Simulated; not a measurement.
# Na3MoClO4 (P4/nmm): the host for defect calculations

Aim: the runs on the perfect crystal Na3MoClO4 (P4/nmm) that a defect calculation needs first.

Calculated with an electronic-structure code; plane-wave PAW DFT, PBEsol; relaxation of the defect-free supercell from random displacements, a test of the host's stability; PAW set soft_1.

### Step 1. The starting structure

Symmetry: P4/nmm, No. 129, tetragonal system. The conventional cell has a = 7.482 Å, b = 7.482 Å, c = 5.317 Å, α = 90.00°, β = 90.00°, γ = 90.00°. Nearest to Na lie 4 O at 2.50 Å and 2 Cl at 2.77 Å. Na has 4 O at 2.35 Å and 2 Cl at 2.58 to 2.74 Å nearest. Mo has 4 O at 1.77 Å nearest. Nearest to Cl lie 6 Na at 2.58 to 2.77 Å. O has 1 Mo at 1.77 Å and 3 Na at 2.35 to 2.50 Å nearest. Farther neighbours and most contacts between anions are not listed.

### Step 2. Defect free supercell relaxed from displaced atoms

The input displaces the atoms at random before the relaxation, so that it can leave a symmetric saddle if there is one.

Input file pristine.rattled/input.yaml:

```yaml
crystal:
  lattice:
    - [0.0, 7.4819249301, 5.3173625961]
    - [7.4819249301, 0.0, 5.3173625961]
    - [7.4819249301, 7.4819249301, 0.0]
  atoms:
    - { symbol: Na, position: [0.0, 0.0, 0.75] }
    - { symbol: Na, position: [0.5, 0.5, 0.25] }
    - { symbol: Na, position: [0.25, 0.75, 0.0] }
    - { symbol: Na, position: [0.75, 0.25, 0.5] }
    - { symbol: Na, position: [0.0, 0.0, 0.25] }
    - { symbol: Na, position: [0.5, 0.5, 0.75] }
    - { symbol: Na, position: [0.25, 0.75, 0.5] }
    - { symbol: Na, position: [0.75, 0.25, 0.0] }
    - { symbol: Na, position: [0.0689236831, 0.5689236831, 0.9310763169] }
    - { symbol: Na, position: [0.5689236831, 0.0689236831, 0.4310763169] }
    - { symbol: Na, position: [0.4310763169, 0.9310763169, 0.0689236831] }
    - { symbol: Na, position: [0.9310763169, 0.4310763169, 0.5689236831] }
    - { symbol: Mo, position: [0.25, 0.25, 0.75] }
    - { symbol: Mo, position: [0.75, 0.75, 0.25] }
    - { symbol: Mo, position: [0.25, 0.25, 0.25] }
    - { symbol: Mo, position: [0.75, 0.75, 0.75] }
    - { symbol: Cl, position: [0.3264323407, 0.8264323407, 0.6735676593] }
    - { symbol: Cl, position: [0.8264323407, 0.3264323407, 0.1735676593] }
    - { symbol: Cl, position: [0.1735676593, 0.6735676593, 0.3264323407] }
    - { symbol: Cl, position: [0.6735676593, 0.1735676593, 0.8264323407] }
    - { symbol: O, position: [0.4447388331, 0.2551345031, 0.5552611669] }
    - { symbol: O, position: [0.9447388331, 0.7551345031, 0.0552611669] }
    - { symbol: O, position: [0.2551345031, 0.4447388331, 0.0552611669] }
    - { symbol: O, position: [0.7551345031, 0.9447388331, 0.5552611669] }
    - { symbol: O, position: [0.2551345031, 0.4447388331, 0.7448654969] }
    - { symbol: O, position: [0.7551345031, 0.9447388331, 0.2448654969] }
    - { symbol: O, position: [0.4447388331, 0.2551345031, 0.2448654969] }
    - { symbol: O, position: [0.9447388331, 0.7551345031, 0.7448654969] }
    - { symbol: O, position: [0.2448654969, 0.0552611669, 0.2551345031] }
    - { symbol: O, position: [0.7448654969, 0.5552611669, 0.7551345031] }
    - { symbol: O, position: [0.2448654969, 0.0552611669, 0.9447388331] }
    - { symbol: O, position: [0.7448654969, 0.5552611669, 0.4447388331] }
    - { symbol: O, position: [0.0552611669, 0.2448654969, 0.4447388331] }
    - { symbol: O, position: [0.5552611669, 0.7448654969, 0.9447388331] }
    - { symbol: O, position: [0.0552611669, 0.2448654969, 0.7551345031] }
    - { symbol: O, position: [0.5552611669, 0.7448654969, 0.2551345031] }
basis:
  ecutwfc: 420
  xc_grid: 2
hamiltonian:
  xc: pbesol
  pseudopotentials: { kind: paw, paw: { folder: soft_1 }, xc_functional: pbe }
kpoints:
  mp_grid: { grid: [1, 1, 1], shift: [0.25, 0.25, 0.25] }
scf:
  occupations: { method: fermi_dirac, width: 0.01 }
  max_iter: 80
output:
  forces: true
relax:
  f_tol: 0.01
  max_steps: 120
  random_displacement: { amplitude: 0.08, seed: 2881 }
checkpoint:
  write: "../pristine.rattled.run"
  compress: false
  write_wavefunctions: false
  write_every: 100000
```

On the command line:

```bash
> dft run input.yaml --threads 4 --pin off --max-ram 7536MiB --backend cpu --events-out ev --progress --plain --runs-dir out
```

Numbers of over 12 decimals in the logs are rounded to 6 here.

Output:

```text
[... repeated set-up lines and file paths are left out, and long positions are rounded to six places ...]
Engine: dft, aarch64-unknown-linux-gnu
Pseudopotentials: kind: paw
Pseudopotential: Na, paw, valence charge 9, recommended cutoff 420 eV (normal), soft_1/Na.paw
Pseudopotential: Mo, paw, valence charge 14, recommended cutoff 420 eV (normal), soft_1/Mo.paw
Pseudopotential: Cl, paw, valence charge 7, recommended cutoff 420 eV (normal), soft_1/Cl.paw
Pseudopotential: O, paw, valence charge 6, recommended cutoff 420 eV (normal), soft_1/O.paw
Functional definition: PBEsol
  exchange = pbesol_x
  correlation = pbesol_c
Crystal: 36 atoms, lattice volume = 595.323 Å³
Basis set: ecut = 420 eV, 11657 PW (Γ), exchange–correlation on 128×128×144 points (8 copies of the dense FFT grid, shifted against one another)
Bands: 180, of which v1, the nominal top of the filled ones, is band 144 counted from 1 (143 counted from 0)
Symmetry: 1 space group operations
k-points: 1
Non-local potential: Na, projectors of the file, l = 0: 3, l = 1: 2, l = 2: 1
Non-local potential: Mo, projectors of the file, l = 0: 3, l = 1: 2, l = 2: 2, l = 3: 1
Non-local potential: Cl, projectors of the file, l = 0: 2, l = 1: 2, l = 2: 1
Non-local potential: O, projectors of the file, l = 0: 2, l = 1: 2, l = 2: 1
PAW form: soft (Blöchl's): semilocal exchange-correlation on the pseudo side does not see the compensation charge
PAW frozen core: Na, regenerated for the run's functional, and the local potential with it (the file was generated under x = pbe(κ = 0.804, μ = 0.219515), c = pbe(β = 0.066725))
PAW frozen core: Mo, regenerated for the run's functional, and the local potential with it (the file was generated under x = pbe(κ = 0.804, μ = 0.219515), c = pbe(β = 0.066725))
PAW frozen core: Cl, regenerated for the run's functional, and the local potential with it (the file was generated under x = pbe(κ = 0.804, μ = 0.219515), c = pbe(β = 0.066725))
PAW frozen core: O, regenerated for the run's functional, and the local potential with it (the file was generated under x = pbe(κ = 0.804, μ = 0.219515), c = pbe(β = 0.066725))
PAW one-centre angular grid: Na, 110 points (default); XC on 64 Gauss nodes
PAW one-centre angular grid: Mo, 590 points (default); XC on 64 Gauss nodes
PAW one-centre angular grid: Cl, 110 points (default); XC on 64 Gauss nodes
PAW one-centre angular grid: O, 110 points (default); XC on 64 Gauss nodes
Initial density: superposition of atomic densities (chi_scale 0.1, normalization cell, long waves kept (reshape's long-wave potential 0.05 eV rms))
Initial wavefunctions: pseudopotential atomic-orbital guess
Functional: x = pbesol(κ = 0.804, μ = 0.123457), c = pbesol(β = 0.046)
SCF iter   1: F=—  HF=-50573.357885 eV  |F-HF|=—  |Δ(HF+E_count)|=         —  Δρ=9.75e-2  dr2=8.66e1  ethr=3.10e-3  ⟨swp⟩=6.0  Hψ=639  notcnv=0
preconditioner: auto → Resta (q_TF=auto, 2.417 Å⁻¹)  ε∞=3.4  [insulator: Δε(μ)=4.388 eV  Ē_g=12.329 eV  σ=0.010 eV  W_gap=1.00  n_scr=140 (ndim 8)  ℏωp=19.3 eV  f_vac=0.001  D(μ)=0.00/eV (n_scr^D=0)  ε∞_Penn≈3.4]
SCF iter   2: F=—  HF=-50552.840406 eV  |F-HF|=—  |Δ(HF+E_count)|=    2.05e1  Δρ=4.12e-2  dr2=1.95e1  ethr=3.10e-3  ⟨swp⟩=3.0  Hψ=365  notcnv=0  defer=27
SCF iter   3: F=—  HF=-50547.691686 eV  |F-HF|=—  |Δ(HF+E_count)|=    5.15e0  Δρ=9.19e-3  dr2=6.97e-1  ethr=3.10e-3  ⟨swp⟩=4.0  Hψ=288  notcnv=0  defer=27
SCF iter   4: F=—  HF=-50547.518098 eV  |F-HF|=—  |Δ(HF+E_count)|=   1.74e-1  Δρ=3.25e-3  dr2=7.84e-2  ethr=2.42e-4  ⟨swp⟩=2.0  Hψ=338  notcnv=0  defer=27
SCF iter   5: F=—  HF=-50547.520331 eV  |F-HF|=—  |Δ(HF+E_count)|=   2.23e-3  Δρ=7.97e-4  dr2=5.14e-3  ethr=2.72e-5  ⟨swp⟩=3.0  Hψ=223  notcnv=0  defer=27
SCF iter   6: F=—  HF=-50547.523969 eV  |F-HF|=—  |Δ(HF+E_count)|=   3.64e-3  Δρ=3.02e-4  dr2=7.11e-4  ethr=1.78e-6  ⟨swp⟩=3.0  Hψ=279  notcnv=0  defer=27
SCF iter   7: F=—  HF=-50547.524927 eV  |F-HF|=—  |Δ(HF+E_count)|=   9.58e-4  Δρ=8.80e-5  dr2=4.84e-5  ethr=2.47e-7  ⟨swp⟩=2.0  Hψ=245  notcnv=0  defer=27
SCF iter   8: F=—  HF=-50547.524984 eV  |F-HF|=—  |Δ(HF+E_count)|=   5.74e-5  Δρ=2.64e-5  dr2=4.74e-6  ethr=1.68e-8  ⟨swp⟩=2.0  Hψ=282  notcnv=0  defer=27
SCF iter   9: F=-50547.524986 eV  HF=-50547.524986 eV  |F-HF|=4.12e-8  |Δ(HF+E_count)|=   1.67e-6  Δρ=7.20e-6  dr2=2.46e-7  ethr=8.68e-10  ⟨swp⟩=4.0  Hψ=531  notcnv=0
SCF 1 converged in 9 iterations: F = -50547.524986 eV  dr2 = 2.46e-7
  greatest PAW one-centre occupation: 0.999 electrons in one spin orbital (limit 2), on the Na atom at site 11 (counted from 0), in its partial waves of l = 0
relax step   1: F+E_penalty+E_count = -50547.52498598 eV  Δ(F+E_penalty+E_count) = +0.000e0 eV  max|allowed force component| = 6.218e0 eV/Å  Δτ_max = 0.0000 Å  (9 SCF iters, dr2 threshold 2.50e-6 eV, accepted)
[... the SCF cycles and remarks between the steps are left out from here to the last step ...]
relax step   2: F+E_penalty+E_count = -50548.94307196 eV  Δ(F+E_penalty+E_count) = -1.418e0 eV  max|allowed force component| = 1.342e0 eV/Å  Δτ_max = 0.1141 Å  (7 SCF iters, dr2 threshold 1.00e-4 eV, accepted)
relax step   3: F+E_penalty+E_count = -50549.08526409 eV  Δ(F+E_penalty+E_count) = -1.422e-1 eV  max|allowed force component| = 2.358e-1 eV/Å  Δτ_max = 0.0380 Å  (6 SCF iters, dr2 threshold 1.00e-4 eV, accepted)
relax step   4: F+E_penalty+E_count = -50549.08936436 eV  Δ(F+E_penalty+E_count) = -4.100e-3 eV  max|allowed force component| = 4.166e-1 eV/Å  Δτ_max = 0.0661 Å  (7 SCF iters, dr2 threshold 3.48e-6 eV, accepted)
relax step   5: F+E_penalty+E_count = -50549.12179264 eV  Δ(F+E_penalty+E_count) = -3.243e-2 eV  max|allowed force component| = 5.979e-2 eV/Å  Δτ_max = 0.0494 Å  (6 SCF iters, dr2 threshold 1.08e-5 eV, accepted)
relax step   6: F+E_penalty+E_count = -50549.12204689 eV  Δ(F+E_penalty+E_count) = -2.543e-4 eV  max|allowed force component| = 6.745e-2 eV/Å  Δτ_max = 0.0237 Å  (8 SCF iters, dr2 threshold 2.23e-7 eV, accepted)
relax step   7: F+E_penalty+E_count = -50549.12249901 eV  Δ(F+E_penalty+E_count) = -4.521e-4 eV  max|allowed force component| = 1.307e-1 eV/Å  Δτ_max = 0.0214 Å  (7 SCF iters, dr2 threshold 2.84e-7 eV, accepted)
relax step   8: F+E_penalty+E_count = -50549.12391218 eV  Δ(F+E_penalty+E_count) = -1.413e-3 eV  max|allowed force component| = 1.024e-2 eV/Å  Δτ_max = 0.0116 Å  (4 SCF iters, dr2 threshold 1.71e-5 eV, accepted)
relax step   9: F+E_penalty+E_count = -50549.12391288 eV  Δ(F+E_penalty+E_count) = -7.022e-7 eV  max|allowed force component| = 1.059e-2 eV/Å  Δτ_max = 0.0000 Å  (4 SCF iters, accepted)
SCF iter   1: F=—  HF=-50549.123432 eV  |F-HF|=—  |Δ(HF+E_count)|=         —  Δρ=1.23e-4  dr2=6.49e-5  ethr=1.38e-7  ⟨swp⟩=2.0  Hψ=346  notcnv=0  defer=27
SCF iter   2: F=—  HF=-50549.123937 eV  |F-HF|=—  |Δ(HF+E_count)|=   5.05e-4  Δρ=7.45e-5  dr2=1.82e-5  ethr=2.25e-8  ⟨swp⟩=1.0  Hψ=207  notcnv=0  defer=27
SCF iter   3: F=—  HF=-50549.123933 eV  |F-HF|=—  |Δ(HF+E_count)|=   3.30e-6  Δρ=4.22e-5  dr2=1.06e-5  ethr=6.30e-9  ⟨swp⟩=2.0  Hψ=233  notcnv=0  defer=27
SCF iter   4: F=—  HF=-50549.123931 eV  |F-HF|=—  |Δ(HF+E_count)|=   1.98e-6  Δρ=4.62e-6  dr2=1.27e-7  ethr=3.69e-9  ⟨swp⟩=2.0  Hψ=213  notcnv=0  defer=27
SCF iter   5: F=-50549.123931 eV  HF=-50549.123931 eV  |F-HF|=3.21e-9  |Δ(HF+E_count)|=   6.21e-8  Δρ=1.91e-6  dr2=1.85e-8  ethr=3.47e-11  ⟨swp⟩=4.0  Hψ=557  notcnv=0
SCF 10 converged in 5 iterations: F = -50549.123931 eV  dr2 = 1.85e-8
relax step  10: F+E_penalty+E_count = -50549.12393139 eV  Δ(F+E_penalty+E_count) = -1.851e-5 eV  max|allowed force component| = 5.233e-3 eV/Å  Δτ_max = 0.0013 Å  (5 SCF iters, accepted)
SCF converged after 5 iterations
Free energy (F): -50549.123931 eV
Harris-Foulkes:  -50549.123931 eV  (|F-HF|=3.21e-9)
Internal energy: -50549.123931 eV  (E = F + TS)
E sigma→0 (E₀):  -50549.123931 eV
Fermi energy:    4.578583 eV
--- Per-component energies (eV) ---
  E_band       = -4007.229609
  E_kinetic    = 6341.557542
  E_local      = -31333.551260  (includes V_loc(G=0)·N_el)
  E_nonlocal   = 4901.814571
  E_hartree    = 10971.042483
  E_xc         = -2691.861457
  E_vxc        = -3352.606917  (∫ρ·V_xc dr)
  E_paw        = -21086.031882  (= ΣΔE_a)
  E_vpaw       = -2506.542854  (= ΣTr[D̂ρ^β])
  E_aug_tail   = 0.013170  (compensation charges beyond the density's cutoff)
  E_ewald      = -17654.478960
  E_core_change = 2.371861  (= ΣΔE_core)
  E_smearing   = -0.000000  (= −TS)
  E_closure    = -0.000000  (closes the sum)
  Σ components = -50549.123931   (vs F -50549.123931, Δ=0.00e0)
--- Forces (eV/Å), atoms counted from 1 ---
  atom   1  Na    -0.00083675     0.00006032     0.00013587
  atom   2  Na    -0.00063514    -0.00043219     0.00012048
  atom   3  Na    -0.00079123    -0.00025784     0.00030383
  atom   4  Na    -0.00086388    -0.00008640     0.00025079
  atom   5  Na     0.00056711    -0.00001017     0.00070393
  atom   6  Na     0.00101320    -0.00045829     0.00046064
  atom   7  Na     0.00071600     0.00000552     0.00009426
  atom   8  Na     0.00098308     0.00021410     0.00009898
  atom   9  Na    -0.00073718    -0.00016259    -0.00023177
  atom  10  Na    -0.00046428    -0.00025693     0.00036389
  atom  11  Na     0.00027035    -0.00005127     0.00035787
  atom  12  Na     0.00025230    -0.00030129    -0.00043431
  atom  13  Mo    -0.00523321    -0.00167006     0.00008107
  atom  14  Mo    -0.00269480    -0.00096895     0.00010399
  atom  15  Mo     0.00342167     0.00037970     0.00115071
  atom  16  Mo     0.00203639    -0.00009485     0.00108158
  atom  17  Cl     0.00021719     0.00061113     0.00053885
  atom  18  Cl    -0.00006368     0.00020418     0.00032096
  atom  19  Cl    -0.00027363     0.00013883     0.00044042
  atom  20  Cl    -0.00014626     0.00014254     0.00080478
  atom  21  O      0.00370784     0.00022005    -0.00180589
  atom  22  O      0.00236173    -0.00001529    -0.00123132
  atom  23  O      0.00009265     0.00072749    -0.00041255
  atom  24  O      0.00013944     0.00055878    -0.00076466
  atom  25  O      0.00157955    -0.00024458     0.00193114
  atom  26  O      0.00071038    -0.00049462     0.00060657
  atom  27  O      0.00016171    -0.00064269    -0.00052086
  atom  28  O      0.00037349    -0.00082943    -0.00040913
  atom  29  O     -0.00285904     0.00002239    -0.00198649
  atom  30  O     -0.00283295     0.00034661    -0.00143279
  atom  31  O      0.00019213     0.00132871    -0.00133311
  atom  32  O      0.00010164     0.00156609    -0.00055524
  atom  33  O     -0.00030654    -0.00020871     0.00038666
  atom  34  O      0.00018218     0.00029502     0.00028558
  atom  35  O     -0.00024547     0.00016460     0.00024704
  atom  36  O     -0.00010491     0.00017926     0.00023707
  max |Σ_I F_I| component: 2.08e-5 eV/Å
--- Relaxed structure (10 steps of the walk, 10 accepted, 0 SCFs on fresh bases) ---
  F+E_penalty+E_count = -50549.12393139 eV   max|allowed force component| = 5.233e-3 eV/Å
  atoms:
    - { symbol: Na, position: [-0.002127, 0.000483, 0.750757] }
    - { symbol: Na, position: [0.497893, 0.500460, 0.250769] }
    - { symbol: Na, position: [0.247880, 0.750465, 0.000754] }
    - { symbol: Na, position: [0.747869, 0.250479, 0.500753] }
    - { symbol: Na, position: [-0.002141, 0.000437, 0.250762] }
    - { symbol: Na, position: [0.497891, 0.500417, 0.750750] }
    - { symbol: Na, position: [0.247902, 0.750447, 0.500731] }
    - { symbol: Na, position: [0.747910, 0.250448, 0.000718] }
    - { symbol: Na, position: [0.067457, 0.570066, 0.931255] }
    - { symbol: Na, position: [0.567450, 0.070042, 0.431263] }
    - { symbol: Na, position: [0.428296, 0.930854, 0.070257] }
    - { symbol: Na, position: [0.928322, 0.430874, 0.570240] }
    - { symbol: Mo, position: [0.248724, 0.249643, 0.750742] }
    - { symbol: Mo, position: [0.748739, 0.749638, 0.250733] }
    - { symbol: Mo, position: [0.247088, 0.251317, 0.250704] }
    - { symbol: Mo, position: [0.747063, 0.751324, 0.750715] }
    - { symbol: Cl, position: [0.325163, 0.827759, 0.674318] }
    - { symbol: Cl, position: [0.825177, 0.327765, 0.174335] }
    - { symbol: Cl, position: [0.170574, 0.673168, 0.327159] }
    - { symbol: Cl, position: [0.670569, 0.173146, 0.827160] }
    - { symbol: O, position: [0.443102, 0.255640, 0.555587] }
    - { symbol: O, position: [0.943134, 0.755639, 0.055594] }
    - { symbol: O, position: [0.253045, 0.445734, 0.055605] }
    - { symbol: O, position: [0.753057, 0.945753, 0.555604] }
    - { symbol: O, position: [0.252337, 0.444238, 0.746525] }
    - { symbol: O, position: [0.752360, 0.944231, 0.246522] }
    - { symbol: O, position: [0.441753, 0.254893, 0.246421] }
    - { symbol: O, position: [0.941715, 0.754864, 0.746469] }
    - { symbol: O, position: [0.243463, 0.056707, 0.254952] }
    - { symbol: O, position: [0.743427, 0.556727, 0.754944] }
    - { symbol: O, position: [0.242782, 0.055227, 0.945819] }
    - { symbol: O, position: [0.742757, 0.555210, 0.445826] }
    - { symbol: O, position: [0.052712, 0.245319, 0.445845] }
    - { symbol: O, position: [0.552666, 0.745326, 0.945841] }
    - { symbol: O, position: [0.054050, 0.246062, 0.755042] }
    - { symbol: O, position: [0.554085, 0.746072, 0.254997] }
```

Run time: 81 s. Hardware: 4 threads of Arm Neoverse N1, shared host; peak memory 0.95 GiB.

The steps of the relaxation:

```
step  energy less that of the first step (eV)  largest force component (eV/Å)
   1                                   0.0000                          6.2177
   2                                  -1.4181                          1.3419
   3                                  -1.5603                          0.2358
   4                                  -1.5644                          0.4166
   5                                  -1.5968                          0.0598
   6                                  -1.5971                          0.0674
   7                                  -1.5975                          0.1307
   8                                  -1.5989                          0.0102
   9                                  -1.5989                          0.0106
  10                                  -1.5989                          0.0052
```

The atoms that moved most (Å, from the sites as typed, ahead of the random displacement, the mean shift of all atoms taken out):

```
atom      dx      dy      dz  length
Cl20  -0.007  -0.007  -0.009   0.013
Cl19  -0.007  -0.007  -0.009   0.013
Cl18   0.007   0.007   0.009   0.013
Cl17   0.007   0.006   0.009   0.013
 O29   0.000  -0.002   0.009   0.009
 O30   0.001  -0.002   0.009   0.009
 O25   0.000   0.002  -0.009   0.009
 O26   0.000   0.002  -0.009   0.009
```

The relaxed structure:

```xyz
36
Lattice="0.0000 7.4819 5.3174 7.4819 0.0000 5.3174 7.4819 7.4819 0.0000" Properties=species:S:1:pos:R:3 pbc="T T T"
Na    5.6207    5.6012   -0.0087
Na    5.6206    5.6014    5.3086
Na    5.6206    1.8603    5.3086
Na    5.6207    9.3421    5.3086
Na    1.8794    1.8602   -0.0091
Na    9.3611    9.3422    5.3084
Na    9.3612    5.6012    5.3086
Na    1.8792    5.6012    5.3086
Na   11.2328    7.4723    3.3899
Na    3.7507    7.4723    3.3898
Na    7.4902    3.7301    7.2271
Na    7.4903   11.2121    7.2273
Mo    7.4848    7.4779    2.6500
Mo    7.4847    7.4780    7.9674
Mo    3.7561    3.7244    2.6502
Mo   11.2381   11.2063    7.9675
Cl   11.2384    7.4780    6.1305
Cl    3.7567    7.4783    6.1306
Cl    7.4844    3.7240    4.4865
Cl    7.4842   11.2059    4.4863
O     6.0695    7.4721    3.7155
O     6.0696    7.4724    9.0330
O     3.7510    2.3093    3.7157
O    11.2330    9.7913    9.0332
O     8.9092    7.4734    3.7039
O     8.9091    7.4736    9.0214
O     3.7508    5.1489    3.7043
O    11.2329   12.6309    9.0213
O     2.3318    3.7291    1.5961
O     9.8138   11.2107    6.9134
O     7.4898    8.8930    1.5846
O     7.4897    8.8929    6.9018
O     5.1712    3.7302    1.5847
O    12.6532   11.2117    6.9019
O     7.4902    6.0536    1.5958
O     7.4899    6.0535    6.9134
```

The relaxation ends 44 meV an atom lower than the displaced start, with a largest force component of 0.0052 eV/Å.

### Step 3. Outcome

```
symmetric supercell less the displaced and relaxed one : 0.000 eV
```

The energy fell by 1.599 eV from the randomly displaced start; against the sites as typed, Cl20 ends farthest off, by 0.01 Å, once the mean shift is taken out. The displaced cell ends within 0.01 eV of the symmetric one, so no lower structure shows in this supercell. All at zero temperature.

[Logs are printed without paths, hosts, clocks, repeated set-up lines and the standing remarks that a program may print on its own settings, such as how far it seeks lower states.]

[Hosts, paths, dates, database ids (printed as entryN), source tags and the programs' standing remarks are cut or masked in the printed files.]

[Runs of the host that timed out are not shown.]

[For some hosts the program warned that the k-mesh of the response run may be too coarse for force constants and the static dielectric constant; such warnings are not always shown.]
